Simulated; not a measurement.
# Sensitivity of the G0W0 gap of FeSi2 (Cmce)

Aim: change settings of a G0W0 run on FeSi2 (Cmce) and see what moves.

Program: an electronic-structure code. Level of theory: G0W0 on r2SCAN, plane waves, PAW. Results are calculated unless marked as measured.

In doubt: one-shot GW on d or f shells is unsure, so the values of those runs are not to be relied on.

## Step 1: The starting structure

Symmetry: Cmce, No. 64, orthorhombic system. The conventional cell has a = 9.863 Å, b = 7.791 Å, c = 7.833 Å, α = 90.00°, β = 90.00°, γ = 90.00°. Nearest to Fe lie 8 Si at 2.33 to 2.44 Å. Fe has 8 Si at 2.34 to 2.39 Å nearest. Si has 4 Fe at 2.34 to 2.43 Å and 5 Si at 2.45 to 2.59 Å nearest. Nearest to Si lie 4 Fe at 2.33 to 2.44 Å and 5 Si at 2.50 to 2.59 Å. Farther neighbours are not listed.

The cell and positions come from the Crystallography Open Database and are kept as given unless a step says otherwise. The default PAW set here is soft_2. Its files were made with PBE.

## Step 2: The base run: 2×2×2 mesh, 898 empty bands, screening to 120 eV

Now the one-shot GW correction: screening in the RPA, then the self-energy of the levels asked for.

Input file input.yaml:

```yaml
crystal:
  lattice:
    - [4.9315, -3.8955, 0.0]
    - [4.9315, 3.8955, 0.0]
    - [0.0, 0.0, 7.833]
  atoms:
    - { symbol: Fe, position: [0.1914, 0.8086, 0.1851] }
    - { symbol: Fe, position: [0.3086, 0.6914, 0.6851] }
    - { symbol: Fe, position: [0.8086, 0.1914, 0.8149] }
    - { symbol: Fe, position: [0.6914, 0.3086, 0.3149] }
    - { symbol: Fe, position: [0.2146, 0.2146, 0.0] }
    - { symbol: Fe, position: [0.2854, 0.2854, 0.5] }
    - { symbol: Fe, position: [0.7854, 0.7854, 0.0] }
    - { symbol: Fe, position: [0.7146, 0.7146, 0.5] }
    - { symbol: Si, position: [0.3277, 0.4177, 0.2261] }
    - { symbol: Si, position: [0.1723, 0.0823, 0.7261] }
    - { symbol: Si, position: [0.4177, 0.3277, 0.7739] }
    - { symbol: Si, position: [0.0823, 0.1723, 0.2739] }
    - { symbol: Si, position: [0.6723, 0.5823, 0.7739] }
    - { symbol: Si, position: [0.8277, 0.9177, 0.2739] }
    - { symbol: Si, position: [0.5823, 0.6723, 0.2261] }
    - { symbol: Si, position: [0.9177, 0.8277, 0.7261] }
    - { symbol: Si, position: [0.8536, 0.4028, 0.0512] }
    - { symbol: Si, position: [0.6464, 0.0972, 0.5512] }
    - { symbol: Si, position: [0.4028, 0.8536, 0.9488] }
    - { symbol: Si, position: [0.0972, 0.6464, 0.4488] }
    - { symbol: Si, position: [0.1464, 0.5972, 0.9488] }
    - { symbol: Si, position: [0.3536, 0.9028, 0.4488] }
    - { symbol: Si, position: [0.5972, 0.1464, 0.0512] }
    - { symbol: Si, position: [0.9028, 0.3536, 0.5512] }
kpoints:
  mp_grid: { grid: [2, 2, 2] }
hamiltonian:
  xc: r2scan
scf:
  occupations: { method: fixed }
gw:
  n_empty_bands: 898
  ecut_chi: 120.0
  qp_bands: [v4, c4]
  qp_kpoints: band_edges
  screening: { model: contour_deformation }
```

The run is started by

```bash
dft run input.yaml --threads 24 --pin off --max-ram 82944MiB --backend cuda --events-out ev --progress --plain --runs-dir out --devices 1 --max-vram 78GiB
```

Numbers of over 12 decimals in the logs are rounded to 6 here.

The log of the run:

```text
GPUs: using 1 of 1 available (devices: 1).
Engine: dft, aarch64-unknown-linux-gnu
Pseudopotentials: kind: paw
Pseudopotential: Fe, paw, valence charge 16, recommended cutoff 500 eV (meta_gga), Fe.paw
Pseudopotential: Si, paw, valence charge 4, recommended cutoff 500 eV (meta_gga), Si.paw
Functional definition: r2SCAN
  parameter k0 = 0.174
  parameter k1 = 0.065
  parameter a1 = 4.9479
  exchange = r2scan_x(k0 = k0, k1 = k1, a1 = a1)
  correlation = r2scan_c
[...]
Crystal: 24 atoms, lattice volume = 300.954 Å³
Basis set: ecut = 500 eV, 7647 PW (Γ), exchange–correlation on 192×192×240 points (64 copies of the dense FFT grid, shifted against one another)
Bands: 120, of which v1, the nominal top of the filled ones, is band 96 counted from 1 (95 counted from 0)
Symmetry: 8 space group operations
Space group: Cmce (ITA 64), of the structure as read, at distance tolerance 6.7e-5 Å
k-points: 6 of 8
Non-local potential: Fe, projectors of the file, l = 0: 3, l = 1: 2, l = 2: 3, l = 3: 1
Non-local potential: Si, projectors of the file, l = 0: 2, l = 1: 2, l = 2: 2
PAW form: soft (Blöchl's): semilocal exchange-correlation on the pseudo side does not see the compensation charge
PAW frozen core: Fe, regenerated for the run's functional (the file was generated under x = pbe(κ = 0.804, μ = 0.219515), c = pbe(β = 0.066725))
PAW frozen core: Si, regenerated for the run's functional (the file was generated under x = pbe(κ = 0.804, μ = 0.219515), c = pbe(β = 0.066725))
PAW one-centre angular grid: Fe, 590 points (default); XC on 160 Gauss nodes
PAW one-centre angular grid: Si, 302 points (default); XC on 160 Gauss nodes
Initial density: superposition of atomic densities (neutral atoms: chi_scale 0, normalization atom), corrected by the library's trained network
Initial wavefunctions: pseudopotential atomic-orbital guess
[...]
Functional: x = r2scan, c = r2scan; τ floored in thin density (d = 2e-4 eV/Å³)
SCF iter   1: F=—  HF=-46118.077909 eV  |F-HF|=—  |Δ(HF+E_count)|=         —  Δρ=1.19e-2  dr2=1.96e-1  dr2_τ=7.04e-1  ethr=1.77e-3  ⟨swp⟩=4.5  Hψ=2566  notcnv=0  defer=116
preconditioner: auto → Resta (q_TF=auto, 2.531 Å⁻¹)  ε∞=12.9  [insulator: Δε(μ)=0.979 eV  Ē_g=7.025 eV  n_scr=74 (ndim 8)  ℏωp=24.2 eV  f_vac=0.000  ε∞_Penn≈12.9]
SCF iter   2: F=—  HF=-46118.882750 eV  |F-HF|=—  |Δ(HF+E_count)|=   8.05e-1  Δρ=1.62e-2  dr2=7.19e-1  dr2_τ=5.36e-3  ethr=1.02e-4  ⟨swp⟩=3.0  Hψ=1455  notcnv=0  defer=132
SCF iter   3: F=—  HF=-46118.837306 eV  |F-HF|=—  |Δ(HF+E_count)|=   4.54e-2  Δρ=8.70e-3  dr2=1.76e-1  dr2_τ=2.81e-3  ethr=1.02e-4  ⟨swp⟩=3.0  Hψ=976  notcnv=0  defer=131
SCF iter   4: F=—  HF=-46118.893680 eV  |F-HF|=—  |Δ(HF+E_count)|=   5.64e-2  Δρ=1.86e-2  dr2=1.12e0  dr2_τ=1.10e-2  ethr=9.17e-5  ⟨swp⟩=3.0  Hψ=933  notcnv=0  defer=128  recentre
[...]
SCF iter   9: F=—  HF=-46118.832644 eV  |F-HF|=—  |Δ(HF+E_count)|=   2.27e-6  Δρ=4.77e-5  dr2=5.45e-6  dr2_τ=4.02e-8  ethr=3.10e-8  ⟨swp⟩=2.0  Hψ=834  notcnv=0  defer=105
SCF iter  10: F=—  HF=-46118.832644 eV  |F-HF|=—  |Δ(HF+E_count)|=   1.42e-7  Δρ=1.92e-5  dr2=1.00e-6  dr2_τ=1.03e-8  ethr=2.84e-9  ⟨swp⟩=2.0  Hψ=895  notcnv=0  defer=105
SCF iter  11: F=-46118.832644 eV  HF=-46118.832644 eV  |F-HF|=2.77e-9  |Δ(HF+E_count)|=   4.65e-8  Δρ=1.90e-6  dr2=1.36e-8  dr2_τ=4.65e-10  ethr=5.21e-11  ⟨swp⟩=13.2  Hψ=3437  notcnv=0
SCF 1 converged in 11 iterations: F = -46118.832644 eV  dr2 = 1.36e-8
[...]
NSCF: frozen V_eff on 6 k-points
[...]
SCF converged after 11 iterations
[...]
--- G₀W₀: contour deformation, 7 samples at zero and on the imaginary axis and 1 off it, 8 q-points, 898 empty bands' worth ---
  eigenvalues of the whole cell's RPA ε∞ on this k-mesh (on a slab, of 1 + 4πα/V) = 20.8380, 21.5807, 21.7006; static W/v taken at q = 0 is 0.046874
  band pass: the eigensolver left bands unlocked in 1 slot; of largest residual, k=5: 1 band unlocked, the lowest band 998 (counted from 1), max residual 8.20e-5 eV over all its bands; `*` marks the rows of those k-points, and any row can be off: every row's sums read bands of every k-point
  gw.qp_kpoints: band_edges: 6 of 6 stored k-points solved, in 1 pass; an edge of the gap read off the rows below is read off those points alone
    ik  band        ε_KS         Σx   Σc(E_QP)       V_xc       Z   E_QP_lin       E_QP  E_QP is
     0    93     12.6306   -29.7042     3.7423   -26.6987  0.6792    13.3562    13.3675  root
     0    94     12.8430   -32.4273     5.1349   -28.1165  0.6709    13.6514    13.6670  root
     0    95     12.8806   -30.7777     4.2396   -27.2954  0.6801    13.6264    13.6379  root
     0    96     13.0286   -24.0787     1.9514   -22.5941  0.7224    13.4925    13.4953  root
     0    97     14.2704   -23.1140    -3.6201   -27.5509  0.6939    15.1026    15.0871  root
     0    98     14.3514   -25.6066    -3.5590   -30.0976  0.6790    15.3084    15.2834  root
     0    99     14.4260   -22.7584    -3.1798   -26.7300  0.6975    15.2318    15.2177  root
     0   100     14.4865   -17.4080    -3.7023   -21.6165  0.7257    14.9979    14.9927  root
[...]
4    97     14.2960   -24.8290    -3.5215   -29.2392  0.6839    15.2052    15.1847  root
     4    98     14.4902   -22.0555    -3.6154   -26.4162  0.7012    15.2489    15.2355  root
     4    99     14.5649   -22.8002    -3.1763   -26.7510  0.6992    15.3534    15.3394  root
     4   100     14.6733   -22.7863    -3.3945   -26.9574  0.6967    15.4666    15.4500  root
     5    93     12.7116   -23.8194     1.9532   -22.3141  0.7207    13.1566    13.1596  root *
     5    94     12.7116   -23.8194     1.9532   -22.3141  0.7207    13.1566    13.1596  root *
     5    95     12.8700   -33.7068     5.3630   -29.2276  0.6630    13.7355    13.7537  root *
     5    96     12.8700   -33.7068     5.3630   -29.2276  0.6630    13.7355    13.7537  root *
     5    97     14.3639   -23.4565    -3.5523   -27.8330  0.6904    15.2054    15.1881  root *
     5    98     14.3639   -23.4565    -3.5523   -27.8330  0.6904    15.2054    15.1881  root *
     5    99     14.5163   -22.9902    -3.0326   -26.8031  0.7009    15.3099    15.2965  root *
     5   100     14.5163   -22.9902    -3.0326   -26.8031  0.7009    15.3099    15.2965  root *
```

It took 12 s on 1 × NVIDIA GB200 (shared by 2 runs) with 24 threads of Arm Neoverse V2, shared host; peak memory 3.7 GiB.

The column dr2 measures how far the density is from self-consistency, as an energy; F and HF (Harris–Foulkes) agree once it is small.

Numbers from this step:

| Item | Value |
| --- | --- |
| bands summed | 994 |
| RPA ε∞ on this mesh (eigenvalues) | 20.84, 21.58, 21.70 |
| plane waves in the screening matrix | 887 |
| q-points in the mesh | 8 |
| G0W0 gap on the mesh | 1.184 eV |
| k of the valence top | -0.5, -0.5, 0 |
| k of the conduction bottom | 0, 0, 0 |
| starting gap on the mesh | 0.9668 eV |
| Z at the valence top | 0.6587 |
| Z at the conduction bottom | 0.7257 |
| least direct G0W0 gap on the computed points | 1.326 eV |

The gap on the mesh goes from 0.97 eV to 1.18 eV, a correction of +0.22 eV, though a band edge has moved to another state.

## Step 3: Variant: wider window of levels

input.yaml: that of step 2 with these lines changed.

```diff
@@ -37,6 +37,6 @@
 gw:
-  n_empty_bands: 898
-  ecut_chi: 120.0
-  qp_bands: [v4, c4]
-  qp_kpoints: band_edges
+  n_empty_bands: 683
+  ecut_chi: 100
+  qp_bands: [v6, c4]
+  qp_kpoints: [[0, 0, 0]]
   screening: { model: contour_deformation }
```

The log of the run:

```text
GPUs: using 1 of 1 available (devices: 1).
[...]
Crystal: 24 atoms, lattice volume = 300.954 Å³
Basis set: ecut = 500 eV, 7647 PW (Γ), exchange–correlation on 192×192×240 points (64 copies of the dense FFT grid, shifted against one another)
Bands: 120, of which v1, the nominal top of the filled ones, is band 96 counted from 1 (95 counted from 0)
Symmetry: 8 space group operations
[...]
k-points: 6 of 8
[...]
SCF iter   1: F=—  HF=-46118.077909 eV  |F-HF|=—  |Δ(HF+E_count)|=         —  Δρ=1.19e-2  dr2=1.96e-1  dr2_τ=7.04e-1  ethr=1.77e-3  ⟨swp⟩=4.5  Hψ=2566  notcnv=0  defer=116
[...]
SCF iter   6: F=—  HF=-46118.832433 eV  |F-HF|=—  |Δ(HF+E_count)|=   9.59e-4  Δρ=6.83e-4  dr2=1.10e-3  dr2_τ=7.87e-5  ethr=9.82e-6  ⟨swp⟩=2.3  Hψ=1059  notcnv=0  defer=132
[...]
SCF iter   9: F=—  HF=-46118.832644 eV  |F-HF|=—  |Δ(HF+E_count)|=   2.27e-6  Δρ=4.77e-5  dr2=5.45e-6  dr2_τ=4.02e-8  ethr=3.10e-8  ⟨swp⟩=2.0  Hψ=834  notcnv=0  defer=105
[...]
SCF iter  11: F=-46118.832644 eV  HF=-46118.832644 eV  |F-HF|=2.77e-9  |Δ(HF+E_count)|=   4.65e-8  Δρ=1.90e-6  dr2=1.36e-8  dr2_τ=4.65e-10  ethr=5.21e-11  ⟨swp⟩=13.2  Hψ=3437  notcnv=0
SCF 1 converged in 11 iterations: F = -46118.832644 eV  dr2 = 1.36e-8
[...]
NSCF: frozen V_eff on 6 k-points
[...]
SCF converged after 11 iterations
[...]
bands read: the sum over 779 bands ends inside a degenerate multiplet in 4 slots, whose members it reads at an even weight; the widest, k=1: bands 779 to 780 (counted from 1) at 1/2 each
[...]
0    91     12.4963   -32.4228     4.8034   -28.5233  0.6607    13.3801    13.4003  root
     0    92     12.6006   -33.7954     5.6016   -29.1354  0.6576    13.5193    13.5423  root
     0    93     12.6306   -29.7042     3.8071   -26.6987  0.6813    13.4194    13.4323  root
     0    94     12.8430   -32.4273     5.1882   -28.1165  0.6729    13.7030    13.7203  root
     0    95     12.8806   -30.7777     4.2996   -27.2954  0.6820    13.6848    13.6979  root
     0    96     13.0286   -24.0787     2.0270   -22.5941  0.7239    13.5673    13.5710  root
     0    97     14.2704   -23.1140    -3.5349   -27.5509  0.6959    15.1929    15.1724  root
     0    98     14.3514   -25.6066    -3.4830   -30.0976  0.6811    15.3938    15.3593  root
     0    99     14.4260   -22.7584    -3.1124   -26.7300  0.6994    15.3028    15.2853  root
     0   100     14.4865   -17.4080    -3.6208   -21.6165  0.7272    15.0814    15.0741  root
```

It took 6.4 s on 1 × NVIDIA GB200 (shared by 2 runs) with 24 threads; peak memory 3.3 GiB; 25 s of CPU time.

Absolute levels on the run's own zero. QP, by row:

```csv
k index,band,KS (eV),Sigma_x (eV),Sigma_c (eV),Vxc (eV),Z,QP linearised (eV),QP (eV),source,doubts
0,91,12.5,-32.42,4.803,-28.52,0.6607,13.38,13.4,root,
0,92,12.6,-33.8,5.602,-29.14,0.6576,13.52,13.54,root,
0,93,12.63,-29.7,3.807,-26.7,0.6813,13.42,13.43,root,
0,94,12.84,-32.43,5.188,-28.12,0.6729,13.7,13.72,root,
0,95,12.88,-30.78,4.3,-27.3,0.682,13.68,13.7,root,
0,96,13.03,-24.08,2.027,-22.59,0.7239,13.57,13.57,root,
0,97,14.27,-23.11,-3.535,-27.55,0.6959,15.19,15.17,root,
0,98,14.35,-25.61,-3.483,-30.1,0.6811,15.39,15.36,root,
0,99,14.43,-22.76,-3.112,-26.73,0.6994,15.3,15.29,root,
0,100,14.49,-17.41,-3.621,-21.62,0.7272,15.08,15.07,root,
```

Against the base:

```csv
setting,base,variant
empty bands,898,683
screening cutoff (eV),120.0,100
levels asked,v4 to c4,v6 to c4
points asked,band edges,"[[0, 0, 0]]"
```

## Step 4: Variant: accuracy level

input.yaml: that of step 3 with these lines changed.

```diff
@@ -39,4 +39,5 @@
   ecut_chi: 100
-  qp_bands: [v6, c4]
-  qp_kpoints: [[0, 0, 0]]
+  qp_bands: [v4, c4]
+  qp_kpoints: band_edges
   screening: { model: contour_deformation }
+accuracy: high
```

The log of the run:

```text
GPUs: using 1 of 1 available (devices: 1).
[...]
Crystal: 24 atoms, lattice volume = 300.954 Å³
Basis set: ecut = 500 eV, 7647 PW (Γ), exchange–correlation on 216×216×288 points (64 copies of the dense FFT grid, shifted against one another)
Bands: 120, of which v1, the nominal top of the filled ones, is band 96 counted from 1 (95 counted from 0)
Symmetry: 8 space group operations
[...]
k-points: 6 of 8
[...]
SCF iter   1: F=—  HF=-46118.077909 eV  |F-HF|=—  |Δ(HF+E_count)|=         —  Δρ=1.19e-2  dr2=1.96e-1  dr2_τ=7.04e-1  ethr=1.77e-3  ⟨swp⟩=4.5  Hψ=2566  notcnv=0  defer=116
[...]
SCF iter   6: F=—  HF=-46118.832433 eV  |F-HF|=—  |Δ(HF+E_count)|=   9.58e-4  Δρ=6.83e-4  dr2=1.10e-3  dr2_τ=7.87e-5  ethr=9.82e-6  ⟨swp⟩=2.3  Hψ=1059  notcnv=0  defer=132
[...]
SCF iter   9: F=—  HF=-46118.832644 eV  |F-HF|=—  |Δ(HF+E_count)|=   2.27e-6  Δρ=4.77e-5  dr2=5.45e-6  dr2_τ=4.01e-8  ethr=3.10e-8  ⟨swp⟩=2.0  Hψ=834  notcnv=0  defer=105
[...]
SCF iter  11: F=-46118.832644 eV  HF=-46118.832644 eV  |F-HF|=2.78e-9  |Δ(HF+E_count)|=   4.65e-8  Δρ=1.90e-6  dr2=1.36e-8  dr2_τ=4.63e-10  ethr=5.21e-11  ⟨swp⟩=13.2  Hψ=3437  notcnv=0
SCF 1 converged in 11 iterations: F = -46118.832644 eV  dr2 = 1.36e-8
[...]
SCF converged after 11 iterations
[...]
0    93     12.6306   -29.7042     3.8072   -26.6987  0.6813    13.4194    13.4323  root
     0    94     12.8430   -32.4273     5.1882   -28.1165  0.6729    13.7030    13.7203  root
     0    95     12.8806   -30.7777     4.2996   -27.2954  0.6820    13.6848    13.6979  root
     0    96     13.0286   -24.0787     2.0271   -22.5941  0.7239    13.5673    13.5710  root
     0    97     14.2704   -23.1140    -3.5352   -27.5509  0.6959    15.1930    15.1721  root
     0    98     14.3514   -25.6066    -3.4864   -30.0976  0.6811    15.3939    15.3559  root
     0    99     14.4260   -22.7584    -3.1125   -26.7300  0.6995    15.3029    15.2850  root
     0   100     14.4865   -17.4080    -3.6208   -21.6165  0.7272    15.0814    15.0742  root
[...]
5    97     14.3639   -23.4565    -3.4713   -27.8330  0.6925    15.2919    15.2690  root
     5    98     14.3639   -23.4565    -3.4713   -27.8330  0.6925    15.2919    15.2690  root
     5    99     14.5163   -22.9902    -2.9580   -26.8031  0.7028    15.3886    15.3713  root
     5   100     14.5163   -22.9902    -2.9580   -26.8031  0.7028    15.3886    15.3713  root
```

The job ended after 8.6 s (1 × NVIDIA GB200 (shared by 2 runs) with 24 threads; peak memory 3.6 GiB; 31 s of CPU time).

The G0W0 gap on the mesh is 1.214 eV.

Against the base:

```csv
setting,base,variant
empty bands,898,683
screening cutoff (eV),120.0,100
accuracy,-,high
```

```csv
quantity,variant,base
starting gap on the mesh,0.967,0.967
G0W0 gap on the mesh,1.214,1.184
least direct G0W0 gap on the computed points,1.354,1.326
Z at the valence top,0.661,0.659
Z at the conduction bottom,0.727,0.726
```

## Step 5: Summary of results

| Quantity | Value |
| --- | --- |
| base | 1.18 eV, 12 s |
| wider window of levels | direct gap at the listed points 1.35 eV, 6.4 s |
| accuracy level | 1.21 eV, 8.6 s |

Wider window of levels: only the listed points were computed; the least direct gap there is 1.35 eV, with empty bands, screening cutoff, levels asked and points asked changed against the base. Accuracy level: the gap moves by +0.03 eV. The variant differs from the base in empty bands, screening cutoff and accuracy together, so the change can't be laid to one of them. All runs here use a coarse mesh and modest cutoffs; they test settings and are not final values. The 2×2×2 mesh is coarse for this cell (its supercell is 13 Å along the shortest edge). The RPA ε∞ on it, from the r2SCAN start, is 20.84, 21.58 and 21.70; such meshes misread the long-range screening, most where the gap is narrow. The runs have no spin polarisation. For a closed low-spin shell that is the natural state; where a d or f shell is open it is a constraint, and the gap is then not the crystal's own. With d states at the gap, one-shot GW leans hard on its start.

[Paths, hosts, dates, memory and timing lines, banners, echoed tables and standing remarks are left out of the program output.]

[Logs are printed without paths, hosts, clocks, repeated set-up lines and the standing remarks that a program may print on its own settings, such as how far it seeks lower states.]

[Runs of the session that timed out or met a known fault of the program may be left out.]

[Cells called generated may have been cut or substituted from an entry of the Crystallography Open Database or the Materials Project.]

[Hosts, paths, dates, database ids (printed as entryN), source tags and the programs' standing remarks are cut or masked in the printed files.]
